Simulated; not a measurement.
Rows from a G0W0 calculation on LiGaO2 (Pna2_1) (G0W0 on r2SCAN, plane waves, PAW; PAW set soft_1; 4×2×4 mesh, 942 empty bands, screening to 180 eV, PAW set soft_1 files), in eV. Spin-orbit coupling is left out.

| row | k | band | start | Σx | Σc at the solution | Vxc |
| --- | --- | --- | --- | --- | --- | --- |
| A | Γ | v2 | 4.274 | -27.782 | 4.074 | -22.678 |
| B | Γ | c3 | 12.258 | -11.354 | -4.255 | -16.921 |
| C | Γ | c1 | 8.355 | -9.794 | -3.375 | -14.055 |
| D | Γ | v3 | 4.244 | -27.778 | 4.117 | -22.613 |
| E | Γ | v1 | 4.304 | -27.719 | 4.076 | -22.623 |
| F | Γ | c2 | 11.770 | -10.934 | -4.141 | -16.314 |

Work out each quasiparticle level and how far it moved.

The quasiparticle equation reads E = start + Σx + Σc(E) − Vxc.

| row | E (eV) | shift (eV) |
| --- | --- | --- |
| A | 3.244 | −1.029 |
| B | 13.570 | +1.312 |
| C | 9.242 | +0.886 |
| D | 3.195 | −1.049 |
| E | 3.284 | −1.021 |
| F | 13.009 | +1.239 |

The gap over the computed points goes from 4.05 eV to 5.96 eV.

Limits: not at the basis limit; no spin-orbit coupling; coarse k mesh.

Wall times in the study that this comes from, which may hold more runs than are used here (LiGaO2, 16 atoms), all on 1 × NVIDIA H100 80GB HBM3 (shared by up to 6 runs) with 3 threads of AMD EPYC 7R13 (Zen 3), shared host:

| run | level | k-mesh | cutoff | empty bands | screening cutoff | frequencies | runs | wall time |
| --- | --- | --- | --- | --- | --- | --- | --- | --- |
| SCF and bands | LDA | 4×4×6 | 420 eV | – | – | – | 1 | 14 s |
| G0W0 | LDA | 2×2×2 to 4×2×4 | 420 eV to 1020 eV | 154 to 1397 | 54 eV to 234 eV | contour deformation; plasmon pole | 7 | 15 s to 7.9 min each |
| SCF and bands | HSE06 | 4×2×4 | 420 eV | – | – | – | 1 | 55 s |
| SCF and bands | r2SCAN | 4×4×6 | 500 eV | – | – | – | 1 | 16 s |
| SCF and bands | LDA, spin-orbit | 4×4×6 | 420 eV | – | – | – | 1 | 16 s |
| G0W0 | HSE06 | 4×2×4 | 420 eV | 942 | 180 eV | contour deformation | 1 | 5.4 min |
| SCF and optical response | LDA | 4×4×6 | 420 eV | – | – | – | 1 | 90 s |
| dielectric response | LDA | 4×4×4 | 420 eV | – | – | – | 1 | 51 s |
| G0W0 | r2SCANh | 2×2×2 | 500 eV | 390 | 100 eV | contour deformation | 1 | 69 s |
| SCF and bands | PBE0 | 4×2×4 | 420 eV | – | – | – | 1 | 61 s |
| G0W0 | r2SCAN | 4×2×4 | 500 eV | 942 | 180 eV | contour deformation | 1 | 2.6 min |

[Runs of the session that timed out or met a known fault of the program may be left out.]

[Cells called generated may have been cut or substituted from an entry of the Crystallography Open Database or the Materials Project.]

[Hosts, paths, dates, database ids (printed as entryN), source tags and the programs' standing remarks are cut or masked in the printed files.]
